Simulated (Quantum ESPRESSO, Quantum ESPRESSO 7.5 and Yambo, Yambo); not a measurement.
**GaN (P6_3mc): Bethe-Salpeter spectra with Yambo**

How far does the k mesh set the exciton binding of GaN (P6_3mc)?

Method: PBE and many-body steps on it, plane waves, in Quantum ESPRESSO 7.5 and Yambo 5.3.0.

Most raw output is cut from this account.

The database entry behind the starting cell has ideal inner coordinates that were not refined, so it need not match the best structure at ambient conditions.

### Step 1. The starting structure

It takes space group P6_3mc (No. 186, hexagonal). The conventional cell has a = 3.190 Å, b = 3.190 Å, c = 5.189 Å, α = 90.00°, β = 90.00°, γ = 120.00°. Nearest to Ga lie 4 N at 1.95 Å. Nearest to N lie 4 Ga at 1.95 Å. Farther neighbours and most contacts between anions are not listed.

The cell and positions come from the Crystallography Open Database and are kept as given unless a step says otherwise.

### Step 2. Empty states on the mesh, 3×3×4 mesh, 93 bands

This step: Quantum ESPRESSO 7.5; DFT, PBE, plane waves, norm-conserving pseudopotentials.

The sums over transitions need many empty states on a uniform mesh; this step solves for them.

Contents of pw.in:

```
&control
  calculation = 'nscf'
  prefix = 'x'
  outdir = 'o'
  pseudo_dir = 'pseudo'
/
&system
  ibrav = 0
  nat = 4
  ntyp = 2
  ecutwfc = 104.0
  nbnd = 93
  force_symmorphic = .true.
/
&electrons
  conv_thr = 1e-9
  electron_maxstep = 80
  diago_full_acc = .true.
  diago_thr_init = 5e-6
/
ATOMIC_SPECIES
  Ga 69.723 Ga.upf
  N 14.007 N.upf
CELL_PARAMETERS angstrom
  3.1900000000 -0.0000000000 0.0000000000
  -1.5950000000 2.7626210381 0.0000000000
  0.0000000000 0.0000000000 5.1890000000
ATOMIC_POSITIONS crystal
  Ga 0.6666666667 0.3333333333 0.0000000000
  Ga 0.3333333333 0.6666666667 0.5000000000
  N 0.6666666667 0.3333333333 0.3750000000
  N 0.3333333333 0.6666666667 0.8750000000
K_POINTS automatic
  3 3 4 0 0 0
```

The run is started by

```
> OMP_NUM_THREADS=1 mpirun -n 8 pw.x -nk 4 -in pw.in > pw.out
```

Run time: 6.1 s. Hardware: 8 MPI ranks of Arm Neoverse V2, shared host; peak memory 0.55 GiB; 48 s of CPU time.

Numbers from this step:

* gap: 1.925 eV
* k of the valence top: 0, 0, 0
* k of the conduction bottom: 0, 0, 0
* least direct gap: 1.925 eV
* k points computed: 10
* lowest point of the top converged band, above the valence top: 65.3898 eV

On this mesh the gap is 1.925 eV.

The density comes from a self-consistent run that is not shown.

### Step 3. Conversion and set-up

This step: Yambo 5.3.0; conversion and set-up on PBE, plane waves, norm-conserving pseudopotentials.

The states are converted to the many-body program's format and the q mesh is built.

The run is started by

```
> (cd o/x.save; p2y > p2y.log; mv SAVE ../..); yambo > setup.log
```

### Step 4. Screening and self-energy, 3×3×4 mesh, 93 bands, screening to 129.3 eV

G0W0 replaces the xc potential by the self-energy, built once from these orbitals. Only a window of levels is corrected, while the sums run over the empty bands that the input names.

This step: G0W0 on PBE, plane waves, norm-conserving pseudopotentials.

Contents of gw1.in:

```
HF_and_locXC
gw0
dyson
ppa
em1d
rim_cut
RandQpts= 1000000
RandGvec= 1 RL
EXXRLvcs= 104 Ry
VXCRLvcs= 416 Ry
Chimod= "HARTREE"
% BndsRnXp
 1 | 93 |
%
NGsBlkXp= 9.5 Ry
% LongDrXp
 1 | 1 | 1 |
%
% GbndRnge
 1 | 93 |
%
DysSolver= "n"
ExtendOut
PPAPntXp= 27.21138 eV
% QPkrange
 1 | 1 | 25 | 28 |
%
```

The run is started by

```
> OMP_NUM_THREADS=1 mpirun -n 8 yambo -F gw1.in -J gw1 -C gw1 > gw1.log
```

Numbers from this step:

| Property | Result |
| --- | --- |
| G0W0 gap on the points computed | 2.751 eV |
| starting gap on the mesh | 1.925 eV |
| k of the valence top | 0, 0, 0 |
| k of the conduction bottom | 0, 0, 0 |
| least direct G0W0 gap on the computed points | 2.751 eV |

The gap on the mesh goes from 1.92 eV to 2.75 eV, a correction of +0.83 eV.

The gap opens by 0.826 eV; the next steps shift the empty bands rigidly by 0.826 eV.

### Step 5. Empty states on the mesh, 3×3×4 mesh, 36 bands

This step: Quantum ESPRESSO 7.5; DFT, PBE, plane waves, norm-conserving pseudopotentials.

Changes to pw.in since step 2:

```diff
@@ -11,3 +11,3 @@
   ecutwfc = 104.0
-  nbnd = 93
+  nbnd = 36
   force_symmorphic = .true.
```

The run is started by

```
> OMP_NUM_THREADS=1 mpirun -n 8 pw.x -nk 4 -in pw.in > pw.out
```

Wall time 1.7 s (8 MPI ranks); peak memory 0.05 GiB; 13 s of CPU time.

Numbers from this step:

```yaml
gap: 1.925 eV
k_of_the_valence_top: 0, 0, 0
k_of_the_conduction_bottom: 0, 0, 0
least_direct_gap: 1.925 eV
k_points_computed: 10
lowest_point_of_the_top_converged_band_above_the_valence_top: 14.16 eV
```

On this mesh the gap is 1.925 eV.

### Step 6. Conversion and set-up

This step: Yambo 5.3.0; conversion and set-up on PBE, plane waves, norm-conserving pseudopotentials.

The run is started by

```
> (cd o/x.save; p2y > p2y.log; mv SAVE ../..); yambo > setup.log
```

### Step 7. Excitons

Light makes an electron and a hole together. The Bethe-Salpeter equation adds their screened attraction and their exchange, in a window of bands around the gap.

This step: Bethe-Salpeter equation on PBE with a scissors shift, plane waves, norm-conserving pseudopotentials.

Contents of bse3.in:

```
optics
bss
bse
em1s
dipoles
rim_cut
RandQpts= 1000000
RandGvec= 1 RL
Chimod= "HARTREE"
BSKmod= "SEX"
BSEmod= "resonant"
BSSmod= "d"
BSENGexx= 20 Ry
BSENGBlk= 4 Ry
% BSEQptR
 1 | 1 |
%
% BSEBands
 21 | 30 |
%
% BEnRange
 0 | 5 | eV
%
% BDmRange
 0.1 | 0.1 | eV
%
BEnSteps= 101
% BLongDir
 1 | 0 | 0 |
%
% BndsRnXs
 9 | 36 |
%
NGsBlkXs= 4 Ry
% LongDrXs
 1 | 1 | 1 |
%
% KfnQP_E
 0.826 | 1.0 | 1.0 |
%
WRbsWF
FFTGvecs= 47 Ry
```

The run is started by

```
> OMP_NUM_THREADS=1 mpirun -n 8 yambo -F bse3.in -J bse3 -C bse3 > bse3.log
```

This step gave:

```yaml
transitions_in_the_window: 864
direct_gap_of_the_transition_levels: 2.751 eV
lowest_state: 2.423 eV
first_strong_exciton_over_a_fiftieth_of_the_strongest_listed: 2.423 eV
binding_of_the_lowest_state_below_the_direct_gap: 0.3282 eV
coulomb_term_of_one_mesh_cell: 0.4088 eV
```

The binding is 0.80 times the screened Coulomb term of one mesh cell (0.41 eV), so it is not shown settled.

The lowest state lies at 2.423 eV, 0.328 eV under the direct gap.

Lines within 3 meV are set at the lowest of them, and the highest group, which the list may cut short, is left out. Exciton lines, with heights relative to the strongest:

```csv
position (eV),lines merged,"strength, relative"
2.423,2,99
2.498,1,0.0
3.450,2,0.0
3.750,2,57
3.796,2,0.3
4.434,2,0.0
4.523,2,0.0
4.654,2,0.0
4.855,1,0.0
5.066,4,0.0
5.183,3,100
```

The ε₂ has structure finer than the step of the table below, so its rows give means over 0.2 eV, whole bins alone (the curve runs from 0 to 5 eV). Peaks (eV: height): BSE 2.40: 27.7, 3.75: 17.3; no electron-hole interaction 2.75: 20.0, 4.10: 13.4.

Field along x; broadening 0.1 eV; transition window only. Limits: finite bands, cutoff and mesh; no spin-orbit coupling; coarse k mesh; exciton not shown settled in the k mesh. ε₂ against photon energy; means over each step:

```csv
photon energy (eV),BSE,no electron-hole interaction
0.2,0.111,0.0691
0.4,0.127,0.0773
0.6,0.149,0.0873
0.8,0.177,0.100
1.0,0.217,0.117
1.2,0.276,0.139
1.4,0.369,0.171
1.6,0.531,0.218
1.8,0.865,0.295
2.0,1.76,0.437
2.2,5.80,0.750
2.4,22.2,1.72
2.6,8.60,7.38
2.8,2.35,14.3
3.0,1.32,3.34
3.2,1.21,1.25
3.4,1.88,0.850
3.6,6.63,0.928
3.8,12.5,1.79
4.0,3.19,7.59
4.2,1.47,7.44
4.4,1.26,1.75
4.6,1.56,0.887
4.8,2.77,0.721
```

The program warns that the window of bands cuts a degenerate level, which breaks the symmetry of states and spectrum.

### Step 8. Triplet (no exchange term)

bse4.in, as its differences from bse3.in of step 7:

```diff
@@ -12,3 +12,3 @@
 BSSmod= "d"
-BSENGexx= 20 Ry
+BSENGexx= 1 RL
 BSENGBlk= 4 Ry
```

The run is started by

```
> OMP_NUM_THREADS=1 mpirun -n 8 yambo -F bse4.in -J bse4,bse3_W -C bse4 > bse4.log
```

The lowest triplet lies at 2.357 eV; without spin-orbit coupling triplets are dark, so no spectrum is read.

The program warns that the window of bands cuts a degenerate level, which breaks the symmetry of states and spectrum.

### Step 9. Empty states on the mesh, 6×6×4 mesh, 36 bands

This step: Quantum ESPRESSO 7.5; DFT, PBE, plane waves, norm-conserving pseudopotentials.

Changes to pw.in since step 5:

```diff
@@ -33,2 +33,2 @@
 K_POINTS automatic
-  3 3 4 0 0 0
+  6 6 4 0 0 0
```

The run is started by

```
> OMP_NUM_THREADS=1 mpirun -n 8 pw.x -nk 4 -in pw.in > pw.out
```

Wall time 3 s (8 MPI ranks); peak memory 0.44 GiB; 22 s of CPU time.

Numbers from this step:

```yaml
gap: 1.925 eV
k_of_the_valence_top: 0, 0, 0
k_of_the_conduction_bottom: 0, 0, 0
least_direct_gap: 1.925 eV
k_points_computed: 24
lowest_point_of_the_top_converged_band_above_the_valence_top: 14.16 eV
```

On this mesh the gap is 1.925 eV.

### Step 10. Conversion and set-up

This step: Yambo 5.3.0; conversion and set-up on PBE, plane waves, norm-conserving pseudopotentials.

The run is started by

```
> (cd o/x.save; p2y > p2y.log; mv SAVE ../..); yambo > setup.log
```

### Step 11. k mesh (6×6×4)

This step: Bethe-Salpeter equation on PBE with a scissors shift, plane waves, norm-conserving pseudopotentials.

bse6.in, as its differences from bse4.in of step 8:

```diff
@@ -12,3 +12,3 @@
 BSSmod= "d"
-BSENGexx= 1 RL
+BSENGexx= 20 Ry
 BSENGBlk= 4 Ry
```

The run is started by

```
> OMP_NUM_THREADS=1 mpirun -n 8 yambo -F bse6.in -J bse6 -C bse6 > bse6.log
```

This step gave:

```
transitions in the window                                      : 3456
direct gap of the transition levels                            : 2.751 eV
lowest state                                                   : 2.432 eV
first strong exciton (over a fiftieth of the strongest listed) : 2.432 eV
binding of the lowest state below the direct gap               : 0.3186 eV
Coulomb term of one mesh cell                                  : 0.3696 eV
```

The binding is 0.86 times the screened Coulomb term of one mesh cell (0.37 eV), so it is not shown settled.

The lowest state lies at 2.432 eV, 0.319 eV under the direct gap.

Field along x; broadening 0.1 eV; transition window only. Limits: finite bands, cutoff and mesh; no spin-orbit coupling; exciton not shown settled in the k mesh. Table of ε₂ by photon energy; read off at these points:

```csv
photon energy (eV),BSE,no electron-hole interaction
0.00,0.0439,0.0297
0.15,0.0472,0.0315
0.25,0.0497,0.0329
0.40,0.0539,0.0351
0.55,0.0589,0.0377
0.70,0.0649,0.0407
0.80,0.0696,0.0430
0.95,0.0779,0.0469
1.10,0.0885,0.0515
1.20,0.0974,0.0553
1.35,0.115,0.0620
1.50,0.139,0.0707
1.60,0.162,0.0781
1.75,0.214,0.0929
1.90,0.309,0.115
2.05,0.519,0.150
2.15,0.846,0.187
2.30,2.56,0.291
2.45,6.67,0.557
2.55,2.97,1.05
2.70,0.982,4.01
2.85,0.553,2.59
2.95,0.458,1.09
3.10,0.427,0.486
3.25,0.490,0.323
3.40,0.700,0.280
3.50,1.05,0.285
3.65,2.93,0.345
3.75,6.31,0.446
3.80,5.94,0.535
3.90,3.02,0.889
4.05,3.15,2.94
4.15,5.46,2.98
4.20,4.76,2.09
4.30,2.25,1.44
4.45,1.27,2.94
4.60,1.40,2.03
4.75,2.72,0.855
4.85,6.07,0.720
4.95,8.58,0.771
5.00,6.36,0.868
```

The program warns that the window of bands cuts a degenerate level, which breaks the symmetry of states and spectrum.

### Step 12. Triplet (no exchange term)

bse7.in, as its differences from bse6.in of step 11:

```diff
@@ -12,3 +12,3 @@
 BSSmod= "d"
-BSENGexx= 20 Ry
+BSENGexx= 1 RL
 BSENGBlk= 4 Ry
```

The run is started by

```
> OMP_NUM_THREADS=1 mpirun -n 8 yambo -F bse7.in -J bse7,bse6_W -C bse7 > bse7.log
```

The lowest triplet lies at 2.416 eV; without spin-orbit coupling triplets are dark, so no spectrum is read.

The program warns that the window of bands cuts a degenerate level, which breaks the symmetry of states and spectrum.

### Step 13. Empty states on the mesh, 9×9×6 mesh, 36 bands

This step: Quantum ESPRESSO 7.5; DFT, PBE, plane waves, norm-conserving pseudopotentials.

Changes to pw.in since step 9:

```diff
@@ -33,2 +33,2 @@
 K_POINTS automatic
-  6 6 4 0 0 0
+  9 9 6 0 0 0
```

The run is started by

```
> OMP_NUM_THREADS=1 mpirun -n 8 pw.x -nk 4 -in pw.in > pw.out
```

Wall time 6 s (8 MPI ranks); peak memory 0.43 GiB.

Numbers from this step:

| Property | Result |
| --- | --- |
| gap | 1.925 eV |
| k of the valence top | 0, 0, 0 |
| k of the conduction bottom | 0, 0, 0 |
| least direct gap | 1.925 eV |
| k points computed | 62 |
| lowest point of the top converged band, above the valence top | 13.98 eV |

On this mesh the gap is 1.925 eV.

### Step 14. Conversion and set-up

This step: Yambo 5.3.0; conversion and set-up on PBE, plane waves, norm-conserving pseudopotentials.

The run is started by

```
> (cd o/x.save; p2y > p2y.log; mv SAVE ../..); yambo > setup.log
```

### Step 15. k mesh (9×9×6)

This step: Bethe-Salpeter equation on PBE with a scissors shift, plane waves, norm-conserving pseudopotentials.

bse9.in, as its differences from bse7.in of step 12:

```diff
@@ -12,3 +12,3 @@
 BSSmod= "d"
-BSENGexx= 1 RL
+BSENGexx= 20 Ry
 BSENGBlk= 4 Ry
@@ -18,3 +18,3 @@
 % BSEBands
- 21 | 30 |
+ 21 | 27 |
 %
```

The run is started by

```
> OMP_NUM_THREADS=1 mpirun -n 8 yambo -F bse9.in -J bse9 -C bse9 > bse9.log
```

Numbers from this step:

```yaml
transitions_in_the_window: 2916
direct_gap_of_the_transition_levels: 2.751 eV
lowest_state: 2.522 eV
first_strong_exciton_over_a_fiftieth_of_the_strongest_listed: 2.522 eV
binding_of_the_lowest_state_below_the_direct_gap: 0.2289 eV
coulomb_term_of_one_mesh_cell: 0.2603 eV
```

The binding is 0.88 times the screened Coulomb term of one mesh cell (0.26 eV), so it is not shown settled.

The lowest state lies at 2.522 eV, 0.229 eV under the direct gap.

The window of bands is narrower than in the first exciton run, so this row is not like for like with it.

### Step 16. Triplet (no exchange term)

bse10.in, as its differences from bse9.in of step 15:

```diff
@@ -12,3 +12,3 @@
 BSSmod= "d"
-BSENGexx= 20 Ry
+BSENGexx= 1 RL
 BSENGBlk= 4 Ry
```

The run is started by

```
> OMP_NUM_THREADS=1 mpirun -n 8 yambo -F bse10.in -J bse10,bse9_W -C bse10 > bse10.log
```

The lowest triplet lies at 2.516 eV; without spin-orbit coupling triplets are dark, so no spectrum is read.

The program warns that the window of bands cuts a degenerate level, which breaks the symmetry of states and spectrum.

### Step 17. Empty states on the mesh, 12×12×6 mesh, 36 bands

This step: Quantum ESPRESSO 7.5; DFT, PBE, plane waves, norm-conserving pseudopotentials.

Changes to pw.in since step 13:

```diff
@@ -33,2 +33,2 @@
 K_POINTS automatic
-  9 9 6 0 0 0
+  12 12 6 0 0 0
```

The run is started by

```
> OMP_NUM_THREADS=1 mpirun -n 8 pw.x -nk 4 -in pw.in > pw.out
```

Wall time 9 s (8 MPI ranks); peak memory 0.45 GiB.

Numbers from this step:

```
gap                                                           : 1.925 eV
k of the valence top                                          : 0, 0, 0
k of the conduction bottom                                    : 0, 0, 0
least direct gap                                              : 1.925 eV
k points computed                                             : 100
lowest point of the top converged band, above the valence top : 14.16 eV
```

On this mesh the gap is 1.925 eV.

### Step 18. Conversion and set-up

This step: Yambo 5.3.0; conversion and set-up on PBE, plane waves, norm-conserving pseudopotentials.

The run is started by

```
> (cd o/x.save; p2y > p2y.log; mv SAVE ../..); yambo > setup.log
```

### Step 19. k mesh (12×12×6)

This step: Bethe-Salpeter equation on PBE with a scissors shift, plane waves, norm-conserving pseudopotentials.

bse12.in, as its differences from bse10.in of step 16:

```diff
@@ -12,3 +12,3 @@
 BSSmod= "d"
-BSENGexx= 1 RL
+BSENGexx= 20 Ry
 BSENGBlk= 4 Ry
@@ -18,3 +18,3 @@
 % BSEBands
- 21 | 27 |
+ 23 | 27 |
 %
```

The run is started by

```
> OMP_NUM_THREADS=1 mpirun -n 8 yambo -F bse12.in -J bse12 -C bse12 > bse12.log
```

This step gave:

* transitions in the window: 3456
* direct gap of the transition levels: 2.751 eV
* lowest state: 2.559 eV
* first strong exciton (over a fiftieth of the strongest listed): 2.559 eV
* binding of the lowest state below the direct gap: 0.1915 eV
* Coulomb term of one mesh cell: 0.2162 eV

The binding is 0.89 times the screened Coulomb term of one mesh cell (0.22 eV), so it is not shown settled.

The lowest state lies at 2.559 eV, 0.192 eV under the direct gap.

The window of bands is narrower than in the first exciton run, so this row is not like for like with it.

### Step 20. Triplet (no exchange term)

bse13.in, as its differences from bse12.in of step 19:

```diff
@@ -12,3 +12,3 @@
 BSSmod= "d"
-BSENGexx= 20 Ry
+BSENGexx= 1 RL
 BSENGBlk= 4 Ry
```

The run is started by

```
> OMP_NUM_THREADS=1 mpirun -n 8 yambo -F bse13.in -J bse13,bse12_W -C bse13 > bse13.log
```

The lowest triplet lies at 2.556 eV; without spin-orbit coupling triplets are dark, so no spectrum is read.

The program warns that the window of bands cuts a degenerate level, which breaks the symmetry of states and spectrum.

### Step 21. Empty states on the mesh, 12×12×8 mesh, 36 bands

This step: Quantum ESPRESSO 7.5; DFT, PBE, plane waves, norm-conserving pseudopotentials.

Changes to pw.in since step 17:

```diff
@@ -33,2 +33,2 @@
 K_POINTS automatic
-  12 12 6 0 0 0
+  12 12 8 0 0 0
```

The run is started by

```
> OMP_NUM_THREADS=1 mpirun -n 8 pw.x -nk 4 -in pw.in > pw.out
```

The job ended after 12 s (8 MPI ranks; peak memory 0.44 GiB).

This step gave:

```
gap                                                           : 1.925 eV
k of the valence top                                          : 0, 0, 0
k of the conduction bottom                                    : 0, 0, 0
least direct gap                                              : 1.925 eV
k points computed                                             : 131
lowest point of the top converged band, above the valence top : 14.16 eV
```

On this mesh the gap is 1.925 eV.

### Step 22. Conversion and set-up

This step: Yambo 5.3.0; conversion and set-up on PBE, plane waves, norm-conserving pseudopotentials.

The run is started by

```
> (cd o/x.save; p2y > p2y.log; mv SAVE ../..); yambo > setup.log
```

### Step 23. k mesh (12×12×8)

This step: Bethe-Salpeter equation on PBE with a scissors shift, plane waves, norm-conserving pseudopotentials.

bse15.in, as its differences from bse13.in of step 20:

```diff
@@ -12,3 +12,3 @@
 BSSmod= "d"
-BSENGexx= 1 RL
+BSENGexx= 20 Ry
 BSENGBlk= 4 Ry
@@ -18,3 +18,3 @@
 % BSEBands
- 23 | 27 |
+ 24 | 27 |
 %
```

The run is started by

```
> OMP_NUM_THREADS=1 mpirun -n 8 yambo -F bse15.in -J bse15 -C bse15 > bse15.log
```

This step gave:

- transitions in the window: 3456
- direct gap of the transition levels: 2.751 eV
- lowest state: 2.576 eV
- first strong exciton (over a fiftieth of the strongest listed): 2.576 eV
- binding of the lowest state below the direct gap: 0.1752 eV
- Coulomb term of one mesh cell: 0.1967 eV

The binding is 0.89 times the screened Coulomb term of one mesh cell (0.20 eV), so it is not shown settled.

The lowest state lies at 2.576 eV, 0.175 eV under the direct gap.

Field along x; broadening 0.1 eV; transition window only. Limits: finite bands, cutoff and mesh; no spin-orbit coupling; exciton not shown settled in the k mesh. Table of ε₂ by photon energy; read off at these points:

```csv
photon energy (eV),BSE,no electron-hole interaction
0.00,0.0184,0.0138
0.15,0.0198,0.0147
0.25,0.0209,0.0154
0.40,0.0226,0.0165
0.55,0.0246,0.0177
0.70,0.0269,0.0190
0.80,0.0287,0.0201
0.95,0.0318,0.0218
1.10,0.0355,0.0238
1.20,0.0384,0.0253
1.35,0.0437,0.0280
1.50,0.0504,0.0313
1.60,0.0562,0.0339
1.75,0.0674,0.0388
1.90,0.0840,0.0452
2.05,0.111,0.0544
2.15,0.141,0.0630
2.30,0.237,0.0837
2.45,0.584,0.128
2.55,1.26,0.200
2.60,1.29,0.273
2.70,0.739,0.594
2.85,0.746,0.464
2.95,1.41,0.343
3.05,2.43,0.431
3.10,2.25,0.569
3.25,1.80,1.23
3.40,1.45,1.36
3.50,2.59,0.877
3.55,2.67,0.830
3.65,1.64,1.28
3.80,1.10,1.69
3.90,1.44,1.19
4.05,2.02,0.959
4.20,2.62,1.00
4.25,3.29,1.11
4.30,3.24,1.15
4.45,1.64,2.16
4.60,1.22,2.16
4.75,1.28,1.54
4.85,1.55,1.04
5.00,2.48,0.992
```

The window of bands is narrower than in the first exciton run, so this row is not like for like with it.

The program warns that the window of bands cuts a degenerate level, which breaks the symmetry of states and spectrum.

(Part 1 of 2 ends here.)

[Paths, hosts, dates, memory and timing lines, banners, echoed tables and standing remarks are left out of the program output.]

[Logs are printed without paths, hosts, clocks, repeated set-up lines and the standing remarks that a program may print on its own settings, such as how far it seeks lower states.]

[Runs of the session that timed out or met a known fault of the program may be left out.]

[Hosts, paths, dates, database ids (printed as entryN), source tags and the programs' standing remarks are cut or masked in the printed files.]
